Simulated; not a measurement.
# Sharvin conductance of ThP (Fm-3m)

Aim: how many channels does ThP (Fm-3m) offer at the Fermi level, and how does that depend on direction?

Calculated with an electronic-structure code; plane-wave DFT, PBEsol, PAW files; ballistic transport by layer matching (Landauer), zero bias.

## 1. Starting point

The structure is cubic, space group Fm-3m (No. 225). The conventional cell has a = 5.867 Å, b = 5.867 Å, c = 5.867 Å, α = 90.00°, β = 90.00°, γ = 90.00°. Th has 6 P at 2.93 Å nearest. P has 6 Th at 2.93 Å nearest. Farther neighbours are not listed.

## 2. Ground state

A single point of the primitive cell comes first: the pressure and the density of states show where the cell and the Fermi level stand, and the states by energy give velocity sums over the whole Fermi surface.

Input file input.yaml:

```yaml
crystal:
  lattice:
    - [0.0, 2.9337153651, 2.9337153651]
    - [2.9337153651, 0.0, 2.9337153651]
    - [2.9337153651, 2.9337153651, 0.0]
  atoms:
    - { symbol: Th, position: [0.5, 0.5, 0.5] }
    - { symbol: P, position: [0.0, 0.0, 0.0] }
hamiltonian:
  xc: pbesol
scf:
  occupations: { method: methfessel_paxton, width: 0.1 }
kpoints:
  mp_grid: { grid: [12, 12, 12] }
output:
  states_by_energy: { minimum_broadening: 0.025 }
  dos: { projected: false, e_range: [-8, 6], de: 0.05 }
  forces: true
  stress: true
```

On the command line:

```console
$ dft run input.yaml --threads 4 --pin off --max-ram 8192MiB --backend cpu --events-out ev --progress --plain --runs-dir out
```

Numbers of over 12 decimals in the logs are rounded to 6 here.

Output:

```text
Engine: dft, x86_64-unknown-linux-gnu
Pseudopotentials: kind: paw
Pseudopotential: Th, paw, valence charge 12, recommended cutoff 420 eV (normal), Th.paw
Pseudopotential: P, paw, valence charge 5, recommended cutoff 420 eV (normal), P.paw
Functional definition: PBEsol
  exchange = pbesol_x
  correlation = pbesol_c
Crystal: 2 atoms, lattice volume = 50.499 Å³
Basis set: ecut = 420 eV, 965 PW (Γ), exchange–correlation on 60×60×60 points (8 copies of the dense FFT grid, shifted against one another)
Bands: 13, of which v1, the nominal top of the filled ones, is band 9 counted from 1 (8 counted from 0)
Symmetry: 48 space group operations
Space group: Fm-3m (ITA 225), of the structure as read, at distance tolerance 3.7e-5 Å
k-points: 72 of 1728
Non-local potential: Th, projectors of the file, l = 0: 3, l = 1: 2, l = 2: 2, l = 3: 3
Non-local potential: P, projectors of the file, l = 0: 2, l = 1: 2, l = 2: 2
PAW form: soft (Blöchl's): semilocal exchange-correlation on the pseudo side does not see the compensation charge
PAW frozen core: Th, regenerated for the run's functional, and the local potential with it (the file was generated under x = pbe(κ = 0.804, μ = 0.219515), c = pbe(β = 0.066725))
PAW frozen core: P, regenerated for the run's functional, and the local potential with it (the file was generated under x = pbe(κ = 0.804, μ = 0.219515), c = pbe(β = 0.066725))
PAW one-centre angular grid: Th, 590 points (default); XC on 64 Gauss nodes
PAW one-centre angular grid: P, 110 points (default); XC on 64 Gauss nodes
Initial density: superposition of atomic densities (neutral atoms: chi_scale 0, normalization atom), corrected by the library's trained network
Initial wavefunctions: pseudopotential atomic-orbital guess
Functional: x = pbesol(κ = 0.804, μ = 0.123457), c = pbesol(β = 0.046)
SCF iter   1: F=—  HF=-13799.282191 eV  |F-HF|=—  |Δ(HF+E_count)|=         —  Δρ=2.96e-3  dr2=6.81e-3  ethr=1.77e-3  ⟨swp⟩=5.3  Hψ=4942  notcnv=0
preconditioner: auto → Kerker (q_TF=auto, 2.276 Å⁻¹)  [metal: Δε(μ)=0.006 eV  Ē_g=11.170 eV  σ=0.100 eV  W_gap=0.05  n_scr=14 (ndim 8)  ℏωp=20.2 eV  f_vac=0.000  D(μ)=1.16/eV (n_scr^D=8)]
SCF iter   2: F=—  HF=-13799.280045 eV  |F-HF|=—  |Δ(HF+E_count)|=   2.15e-3  S|Δr|=    0.00e0  Δρ=1.37e-3  dr2=1.26e-3  ethr=4.00e-5  ⟨swp⟩=2.5  Hψ=2086  notcnv=0  defer=6
SCF iter   3: F=—  HF=-13799.279800 eV  |F-HF|=—  |Δ(HF+E_count)|=   2.45e-4  S|Δr|=    0.00e0  Δρ=3.07e-4  dr2=5.08e-5  ethr=7.40e-6  ⟨swp⟩=2.0  Hψ=1252  notcnv=0  defer=7
SCF iter   4: F=—  HF=-13799.279788 eV  |F-HF|=—  |Δ(HF+E_count)|=   1.15e-5  S|Δr|=    0.00e0  Δρ=5.65e-5  dr2=1.68e-6  ethr=2.99e-7  ⟨swp⟩=2.7  Hψ=1470  notcnv=0  defer=6
SCF iter   5: F=—  HF=-13799.279788 eV  |F-HF|=—  |Δ(HF+E_count)|=   1.26e-7  S|Δr|=    0.00e0  Δρ=1.83e-5  dr2=1.81e-7  ethr=9.90e-9  ⟨swp⟩=1.6  Hψ=1129  notcnv=0  defer=6
SCF iter   6: F=-13799.279788 eV  HF=-13799.279788 eV  |F-HF|=1.14e-9  |Δ(HF+E_count)|=   1.52e-8  S|Δr|=    0.00e0  Δρ=2.66e-6  dr2=2.83e-9  ethr=5.88e-10  ⟨swp⟩=7.8  Hψ=4703  notcnv=0
SCF 1 converged in 6 iterations: F = -13799.279788 eV  dr2 = 2.83e-9
  greatest PAW one-centre occupation: 0.979 electrons in one spin orbital (limit 2), on the Th atom at site 0 (counted from 0), in its partial waves of l = 0
NSCF: frozen V_eff on 8 k-points
SCF converged after 6 iterations
Stability not checked: this state was not tested for a lower state beside it, because cold or Methfessel-Paxton smearing, or corrected tetrahedra, fill the levels in a way that the test cannot read (fill_not_monotonic; see scf.lower_state_search)
Free energy (F): -13799.279788 eV
Harris-Foulkes:  -13799.279788 eV  (|F-HF|=1.14e-9)
Internal energy: -13799.279318 eV  (E = F + TS)
E sigma→0 (E₀):  -13799.279671 eV
Entropy (-TS):   -0.000470 eV (-0.235 meV/atom)
Fermi energy:    12.774212 eV
--- Per-component energies (eV) ---
  E_band       = -6.126642
  E_kinetic    = 295.549528
  E_local      = -402.699292  (includes V_loc(G=0)·N_el)
  E_nonlocal   = 193.665095
  E_hartree    = 100.974121
  E_xc         = -447.880788
  E_vxc        = -239.602384  (∫ρ·V_xc dr)
  E_paw        = -12427.813491  (= ΣΔE_a)
  E_vpaw       = -54.988134  (= ΣTr[D̂ρ^β])
  E_aug_tail   = 0.000002  (compensation charges beyond the density's cutoff)
  E_ewald      = -1111.257918
  E_core_change = 0.183425  (= ΣΔE_core)
  E_smearing   = -0.000470  (= −TS)
  E_closure    = 0.000000  (closes the sum)
  Σ components = -13799.279788   (vs F -13799.279788, Δ=0.00e0)
--- Forces (eV/Å), atoms counted from 1 ---
  atom   1  Th     0.00000000     0.00000000     0.00000000
  atom   2  P     -0.00000000     0.00000000    -0.00000000
  max |Σ_I F_I| component: 8.45e-30 eV/Å
--- Stress (GPa, compression-positive) ---
       -3.866406       0.000000       0.000000
        0.000000      -3.866406      -0.000000
        0.000000      -0.000000      -3.866406
  P = ⅓ Tr σ = -3.8664 GPa (-38.664 kbar)
--- Band table (eV; the first three rows and the last of 72) ---
  k-point 0: bands = [... 5 lower, 11.1168, 11.1168, 11.1168, 12.9039, 12.9039, 12.9039, 13.9678, 14.0102]
  k-point 1: bands = [... 5 lower, 10.7633, 10.9155, 10.9155, 12.8315, 13.0035, 13.0035, 14.1887, 14.1887]
  k-point 2: bands = [... 5 lower, 9.9904, 10.4820, 10.4820, 12.7735, 13.2644, 13.2644, 14.5287, 14.5287]
  k-point 71: bands = [... 5 lower, 9.2228, 10.4968, 10.4968, 13.3207, 13.3207, 14.8193, 14.8193, 14.9342]
```

The job ended after 14 s (4 threads of AMD EPYC 9R45, shared host; peak memory 0.87 GiB).

This step gave:

| Quantity | Value |
| --- | --- |
| free energy | -13799.2798 eV |
| energy at zero smearing | -13799.2797 eV |
| Fermi energy | 12.77 eV |
| pressure | -3.866 GPa |

Cut short of the highest computed levels, where the bands run out. Table of density of states by energy, zero at the Fermi level; read off at these points:

energy (eV), density of states (states/eV a cell) and a bar:
```
    -5.50       0.00 
    -5.00       0.22 #
    -4.50       0.90 ####
    -4.00       1.42 ######
    -3.50       0.85 ####
    -3.00       2.75 ############
    -2.50       3.73 #################
    -2.40       5.49 #########################
    -2.00       1.50 #######
    -1.50       0.16 #
    -1.00       0.49 ##
    -0.50       0.80 ####
     0.00       1.35 ######
     0.50       1.66 ########
     1.00       1.57 #######
     1.50       6.64 ##############################
```

The pressure of -3.9 GPa shows that this functional would shrink the cell, by an amount that the stiffness sets; the lattice is kept as given.

## 3. Current along the normal of (100)

The cell is set up so that its first two vectors span the (100) plane. A perfect crystal passes every channel, so the count of right-moving states at the Fermi level is the result. The mesh across the current, 18×18, is finer than the density's, because channels open and close sharply across the zone. Energies from -0.27 to 0.27 eV in steps of 0.036 eV cover the slope of the Fermi function at 300 K, so the program can form a conductance.

System of this step: ThP. The structure is cubic, space group Fm-3m (No. 225). Conventional cell: a = 5.867 Å, b = 5.867 Å, c = 5.867 Å, α = 90.00°, β = 90.00°, γ = 90.00°. Nearest to P lie 6 Th at 2.93 Å. Nearest to Th lie 6 P at 2.93 Å. built on the (1 0 0) plane. Farther neighbours are not listed.

Input file input.yaml:

```yaml
crystal:
  lattice:
    - [4.1489000575, 0.0, 0.0]
    - [0.0, 4.1489000575, 0.0]
    - [0.0, 0.0, 5.8674307302]
  atoms:
    - { symbol: P, position: [0.0, 0.0, 0.0] }
    - { symbol: Th, position: [0.5, 0.5, 0.0] }
    - { symbol: Th, position: [0.0, 0.0, 0.5] }
    - { symbol: P, position: [0.5, 0.5, 0.5] }
hamiltonian:
  xc: pbesol
scf:
  occupations: { method: methfessel_paxton, width: 0.1 }
kpoints:
  mp_grid: { grid: [10, 10, 7] }
output:
  transmission:
    leads: [[0, 0]]
    kmesh: [18, 18]
    e_range: [-0.27, 0.27]
    de: 0.036
```

Output:

```text
[...]
Crystal: 4 atoms, lattice volume = 100.998 Å³
Basis set: ecut = 420 eV, 1947 PW (Γ)
Bands: 21, of which v1, the nominal top of the filled ones, is band 17 counted from 1 (16 counted from 0)
Symmetry: 32 space group operations
[...]
k-points: 84 of 700
[...]
SCF iter   1: F=—  HF=-27598.557586 eV  |F-HF|=—  |Δ(HF+E_count)|=         —  Δρ=2.94e-3  dr2=1.40e-2  ethr=1.77e-3  ⟨swp⟩=6.4  Hψ=9035  notcnv=0
[...]
SCF iter   6: F=-27598.551806 eV  HF=-27598.551806 eV  |F-HF|=1.00e-9  |Δ(HF+E_count)|=   2.55e-8  S|Δr|=    0.00e0  Δρ=1.91e-6  dr2=2.64e-9  ethr=2.94e-10  ⟨swp⟩=7.4  Hψ=5964  notcnv=0
SCF 1 converged in 6 iterations: F = -27598.551806 eV  dr2 = 2.64e-9
[...]
transmission: 72 of 660 steps passed
transmission: 132 of 660 steps passed
[...]
transmission: 660 of 660 steps passed
SCF converged after 6 iterations
[...]
Free energy (F): -27598.551806 eV
[...]
Internal energy: -27598.550049 eV  (E = F + TS)
E sigma→0 (E₀):  -27598.551367 eV
Entropy (-TS):   -0.001756 eV (-0.439 meV/atom)
Fermi energy:    12.774085 eV
[...]
--- Band table (eV; the first three rows and the last of 84) ---
  k-point 0: bands = [... 13 lower, 11.1156, 11.1161, 11.2045, 11.2045, 12.9035, 12.9044, 12.9044, 13.9686]
  k-point 1: bands = [... 13 lower, 11.0555, 11.0555, 11.1651, 11.1651, 12.6463, 13.1027, 13.1027, 14.0380]
  k-point 2: bands = [... 13 lower, 10.9593, 10.9844, 11.0697, 11.0697, 12.1701, 13.5723, 13.5723, 14.1185]
  k-point 83: bands = [... 13 lower, 10.4553, 10.5555, 10.5555, 12.9358, 12.9358, 13.6835, 13.6835, 14.7915]
--- Transmission ---
  basis      : 145 plane waves across, 12 finite elements along
  points     : 55, standing for a mesh of 18 x 18
  filling    : by the input's occupations and mesh, since the crystals that have channels conduct as metals do. If one of these is a semiconductor, that mesh has misplaced its level
  energies   : 16 from -0.270000 to 0.270000 eV about the Fermi level, 0.036000 eV apart; the leads are filled to 0.000000 eV, and channels, transmission and decay are at 0.018000 eV
  crystal 0  : P2Th2, at the sites [0, 0], period 5.8674 Å: whole cells are its period
    offset         : up to 0.0000 Å between an atom of the period and one for which it stands
    filled         : 28.3 meV over the level at which it is neutral
    channels       : 1.293210e0 a spin
    conductance    : 5.8807e14 S/m² at 300 K; may be off by some 0.1 % by where its bands' edges are placed, 6.5 % from the k-mesh, 1.2 % from the distance to neutral
    slowest decay  : 0.0100 /Å at (0.0556, 0.0556)
```

Wall time 66 s (4 threads); peak memory 0.59 GiB.

This step gave:

```yaml
free_energy: -27598.5518 eV
energy_at_zero_smearing: -27598.5514 eV
cell_area: 17.21 Å²
ballistic_conductance_of_the_lead: 5.88e14 S/m²
estimated_errors_of_the_lead_s_conductance: 0.1, 6.5, 1.2 % (band edges, k-mesh, distance from neutral)
lead_conductance_per_cell: 1.306 G₀
```

Per spin. The open channels, zone mean, lead by energy, zero at the Fermi level:

```csv
energy (eV),"open channels, zone mean, lead"
-0.270,1.12
-0.234,1.17
-0.198,1.22
-0.162,1.27
-0.126,1.27
-0.090,1.27
-0.054,1.39
-0.018,1.31
0.018,1.29
0.054,1.26
0.090,1.22
0.126,1.19
0.162,1.21
0.198,1.22
0.234,1.16
0.270,1.32
```

Open channels over k1 and k2. At -0.0180 eV from the Fermi level (the log's summary may quote the solved energy on the other side of it).

Values, 12 rows by 16 columns, each cell a mean:
```
2.00 2.00 2.00 2.00 2.00 1.33 1.00 0.11 0.00 0.22 1.00 1.44 2.00 2.00 2.00 2.00
2.00 2.00 2.00 2.00 1.63 1.11 1.00 0.70 0.07 0.74 1.00 1.15 1.70 2.00 2.00 2.00
2.00 2.00 1.89 1.37 1.00 1.22 1.33 1.93 1.41 1.85 1.33 1.19 1.00 1.44 1.93 2.00
1.93 1.33 1.22 1.00 1.37 1.89 2.00 0.81 1.85 0.96 2.00 1.85 1.30 1.00 1.26 1.33
0.07 0.67 0.78 1.15 1.70 1.56 0.30 0.59 0.96 0.52 0.44 1.63 1.63 1.11 0.74 0.67
0.00 0.00 0.11 0.78 1.70 1.56 0.81 1.26 1.04 1.19 0.89 1.63 1.63 0.67 0.07 0.00
0.04 0.33 0.56 1.30 1.85 1.11 0.15 1.19 1.04 1.04 0.22 1.26 1.81 1.22 0.48 0.33
1.30 1.00 1.00 1.00 1.56 2.00 1.48 0.15 1.48 0.30 1.56 2.00 1.44 1.00 1.00 1.00
2.00 2.00 1.78 1.19 1.00 1.44 1.67 1.96 1.70 1.93 1.67 1.37 1.00 1.22 1.85 2.00
2.00 2.00 2.00 1.85 1.30 1.00 1.00 1.30 0.44 1.26 1.00 1.00 1.37 1.89 2.00 2.00
2.00 2.00 2.00 2.00 2.00 1.33 1.00 0.11 0.00 0.22 1.00 1.44 2.00 2.00 2.00 2.00
2.00 2.00 2.00 2.00 2.00 1.78 0.63 0.04 0.00 0.07 0.78 1.81 2.00 2.00 2.00 2.00
```
Columns: k1 (b1) from -0.5 to 0.444; rows upwards: k2 (b2) from -0.5 to 0.444.

K parallel (0, 0); listed up to 1.5 Å⁻¹. The Im kz of the slowest decaying states by energy, zero at the Fermi level:

```csv
energy (eV),decay 1 (Å⁻¹),decay 2 (Å⁻¹),decay 3 (Å⁻¹),decay 4 (Å⁻¹)
-0.270,0.160,0.194,0.226,0.572
-0.234,0.160,0.186,0.227,0.576
-0.198,0.160,0.178,0.228,0.580
-0.162,0.161,0.169,0.230,0.584
-0.126,0.160,0.161,0.231,0.588
-0.090,0.149,0.161,0.232,0.591
-0.054,0.137,0.161,0.233,0.595
-0.018,0.124,0.161,0.234,0.598
0.018,0.109,0.161,0.235,0.602
0.054,0.0902,0.161,0.236,0.605
0.090,0.0660,0.160,0.237,0.608
0.126,0.0215,0.160,0.238,0.611
0.162,0.0481,0.159,0.239,0.615
0.198,0.0686,0.159,0.240,0.618
0.234,0.0833,0.158,0.241,0.621
0.270,0.0948,0.157,0.241,0.624
```

The program's largest error estimate for it is 6.5 %, from the k-mesh.

By hand: G/A = G0 N/A = 7.748×10⁻⁵ S × 1.306 / 17.21×10⁻²⁰ m² = 0.588×10¹⁵ S/m², with N the thermal mean of the channels per spin.

## 4. Current along the normal of (110)

The cell is set up so that its first two vectors span the (110) plane. A perfect crystal passes every channel, so the count of right-moving states at the Fermi level is the result.

This run holds the same structure in another cell (b 4.149 → 5.867 Å, c 5.867 → 4.149 Å).

Input file input.yaml:

```yaml
crystal:
  lattice:
    - [4.1489000575, 0.0, 0.0]
    - [0.0, 5.8674307302, 0.0]
    - [0.0, 0.0, 4.1489000575]
  atoms:
    - { symbol: P, position: [0.0, 0.0, 0.0] }
    - { symbol: Th, position: [0.0, 0.5, 0.0] }
    - { symbol: Th, position: [0.5, 0.0, 0.5] }
    - { symbol: P, position: [0.5, 0.5, 0.5] }
hamiltonian:
  xc: pbesol
scf:
  occupations: { method: methfessel_paxton, width: 0.1 }
kpoints:
  mp_grid: { grid: [10, 7, 10] }
output:
  transmission:
    leads: [[0, 0]]
    kmesh: [18, 12]
    e_range: [-0.27, 0.27]
    de: 0.036
```

Output:

```text
[...]
Crystal: 4 atoms, lattice volume = 100.998 Å³
Basis set: ecut = 420 eV, 1947 PW (Γ)
Bands: 21, of which v1, the nominal top of the filled ones, is band 17 counted from 1 (16 counted from 0)
Symmetry: 32 space group operations
[...]
k-points: 84 of 700
[...]
SCF iter   1: F=—  HF=-27598.557704 eV  |F-HF|=—  |Δ(HF+E_count)|=         —  Δρ=2.93e-3  dr2=1.39e-2  ethr=1.77e-3  ⟨swp⟩=6.3  Hψ=8959  notcnv=0
[...]
SCF iter   6: F=-27598.551806 eV  HF=-27598.551806 eV  |F-HF|=9.93e-10  |Δ(HF+E_count)|=   2.50e-8  S|Δr|=    0.00e0  Δρ=1.91e-6  dr2=2.66e-9  ethr=2.94e-10  ⟨swp⟩=7.4  Hψ=6008  notcnv=0
SCF 1 converged in 6 iterations: F = -27598.551806 eV  dr2 = 2.66e-9
[...]
transmission: 56 of 560 steps passed
transmission: 112 of 560 steps passed
[...]
transmission: 560 of 560 steps passed
SCF converged after 6 iterations
[...]
Free energy (F): -27598.551806 eV
[...]
Internal energy: -27598.550049 eV  (E = F + TS)
E sigma→0 (E₀):  -27598.551367 eV
Entropy (-TS):   -0.001756 eV (-0.439 meV/atom)
Fermi energy:    12.774086 eV
[...]
--- Band table (eV; the first three rows and the last of 84) ---
  k-point 0: bands = [... 13 lower, 11.1156, 11.1161, 11.2045, 11.2045, 12.9035, 12.9044, 12.9044, 13.9686]
  k-point 1: bands = [... 13 lower, 10.8640, 11.0024, 11.0461, 11.3762, 12.8013, 12.9507, 13.0887, 14.0968]
  k-point 2: bands = [... 13 lower, 10.5442, 10.6993, 10.8520, 11.8980, 12.7383, 13.0855, 13.5202, 14.2319]
  k-point 83: bands = [... 13 lower, 10.4553, 10.5555, 10.5555, 12.9358, 12.9358, 13.6835, 13.6835, 14.7915]
--- Transmission ---
  basis      : 207 plane waves across, 8 finite elements along
  points     : 70, standing for a mesh of 18 x 12
[...]
crystal 0  : P2Th2, at the sites [0, 0], period 4.1489 Å: whole cells are its period
[...]
filled         : 28.2 meV over the level at which it is neutral
    channels       : 1.967593e0 a spin
[...]
slowest decay  : 0.0960 /Å at (0.2778, 0.5000)
```

Run time: 2.4 min. Hardware: 4 threads; peak memory 0.85 GiB.

Numbers from this step:

```yaml
cell_area: 24.34 Å²
ballistic_conductance_of_the_lead: 6.43e14 S/m²
estimated_errors_of_the_lead_s_conductance: 0, 6.7, 2 % (band edges, k-mesh, distance from neutral)
lead_conductance_per_cell: 2.021 G₀
```

Per spin. The open channels, zone mean, lead by energy, zero at the Fermi level:

```csv
energy (eV),"open channels, zone mean, lead"
-0.270,1.75
-0.234,1.83
-0.198,1.93
-0.162,1.95
-0.126,1.99
-0.090,2.12
-0.054,2.13
-0.018,2.05
0.018,1.97
0.054,1.95
0.090,1.88
0.126,2.00
0.162,1.95
0.198,1.98
0.234,2.05
0.270,2.11
```

Open channels over k1 and k2. At -0.0180 eV from the Fermi level (the log's summary may quote the solved energy on the other side of it).

Ten even steps from '0' (0.00) to '9' (4.00):
```
000005555555550000
555577555555577555
555577995559977555
555577755555777555
555575577777557555
555575577777557555
555575577777557555
555577755555777555
555577995559977555
555577555555577555
000005555555550000
000005555555550000
```
Columns: k1 (b1) from -0.5 to 0.444; rows upwards: k2 (b2) from -0.5 to 0.417.

K parallel (0, 0); listed up to 1.5 Å⁻¹. Im kz of the slowest decaying states against energy, zero at the Fermi level:

```csv
energy (eV),decay 1 (Å⁻¹),decay 2 (Å⁻¹),decay 3 (Å⁻¹),decay 4 (Å⁻¹)
-0.270,0.167,0.215,0.224,0.291
-0.234,0.163,0.199,0.224,0.293
-0.198,0.159,0.182,0.224,0.295
-0.162,0.153,0.162,0.224,0.291
-0.126,0.138,0.147,0.224,0.285
-0.090,0.107,0.139,0.224,0.280
-0.054,0.0600,0.130,0.223,0.276
-0.018,0.119,0.222,0.267,0.271
0.018,0.105,0.222,0.233,0.267
0.054,0.0881,0.192,0.221,0.263
0.090,0.0647,0.140,0.220,0.260
0.126,0.0192,0.0457,0.219,0.257
0.162,0.0664,0.217,0.253,0.312
0.198,0.0926,0.216,0.251,0.313
0.234,0.110,0.214,0.248,0.314
0.270,0.122,0.213,0.245,0.315
```

The ballistic conductance of the lead is 6.4e14 S/m², 9.4 % over the 5.9e14 S/m² of the last finished run, no more than the error estimates, leads' steps apart, of 6.5 and 6.7 % together.

(Part 1 of 2 ends here.)

[Logs are printed without paths, hosts, clocks, repeated set-up lines and the standing remarks that a program may print on its own settings, such as how far it seeks lower states.]

[Hosts, paths, dates, database ids (printed as entryN), source tags and the programs' standing remarks are cut or masked in the printed files.]
